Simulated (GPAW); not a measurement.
Two runs on P2Ir (P2_1/c).

The structure is monoclinic, space group P2_1/c (No. 14). Conventional cell: a = 5.772 Å, b = 5.807 Å, c = 5.872 Å, α = 90.00°, β = 111.25°, γ = 90.00°. Nearest to P lie 1 P at 2.22 Å and 3 Ir at 2.41 to 2.42 Å. Nearest to P lie 1 P at 2.22 Å and 3 Ir at 2.33 to 2.35 Å. Ir has 6 P at 2.33 to 2.42 Å nearest. Farther neighbours are not listed.

```xyz
12
Lattice="5.7723 0.0000 0.0000 0.0000 5.8067 0.0000 -2.1285 0.0000 5.4731" Properties=species:S:1:pos:R:3 pbc="T T T"
P    -0.9403    5.1209    4.7632
P     3.5199    2.2175    3.4465
P     4.5842    0.6859    0.7099
P     0.1239    3.5892    2.0266
P     1.5285    2.1903    1.0319
P     3.1796    5.0937    1.7046
P     2.1153    3.6164    4.4412
P     0.4643    0.7130    3.7685
Ir   -0.1156    2.8966    4.3324
Ir    2.6952    5.7999    3.8773
Ir    3.7594    2.9102    1.1407
Ir    0.9487    0.0068    1.5959
```

The cell and positions are those that the Materials Project relaxed with its own functionals (PBE, PBE+U or r2SCAN), kept fixed. Spin-orbit coupling is left out unless a run names it.

The first (GPAW, G0W0 on LDA, PAW, 4×2×4 mesh, 286 bands, screening to 78 eV, Godby-Needs plasmon pole) moved the gap on the mesh from 0.61 eV to 1.29 eV.

Question: What gap does the second give (GPAW, G0W0 on LDA, PAW, 4×2×4 mesh, 286 bands, screening to 78 eV, full frequency, Hilbert transform)?

1.25 eV, that is −0.04 eV from the first. These two treatments agree here; that need not hold for other pole counts or grids.

These stock PAW sets were not made for GW.

In the G0W0 run levels were corrected at 3 k points alone, so a gap called «on the mesh» is the least over those, and an edge elsewhere would be missed.

Measured cost of this study's runs, whether or not they are used above (GPAW, LDA, P2Ir, 12 atoms, cutoff 450 eV), all on 8 MPI ranks of Arm Neoverse V1, shared host:

| run | k-mesh | bands | screening cutoff | frequencies | wall time |
| --- | --- | --- | --- | --- | --- |
| SCF | 4×4×4 | – | – | – | 76 s |
| states at fixed density | 4×2×4 | 627 | – | – | 4.3 min |
| G0W0 | 4×2×4 | 286 | 78 eV | plasmon pole | 8.6 min |
| G0W0 | 4×2×4 | 286 | 78 eV | full frequency | 19 min |

Each time is that of one step. Some steps read the files of earlier runs, which need not all be listed here.

[Paths, hosts, dates, memory and timing lines, banners, echoed tables and standing remarks are left out of the program output.]

[Logs are printed without paths, hosts, clocks, repeated set-up lines and the standing remarks that a program may print on its own settings, such as how far it seeks lower states.]

[Runs of the session that timed out or met a known fault of the program may be left out.]

[Hosts, paths, dates, database ids (printed as entryN), source tags and the programs' standing remarks are cut or masked in the printed files.]
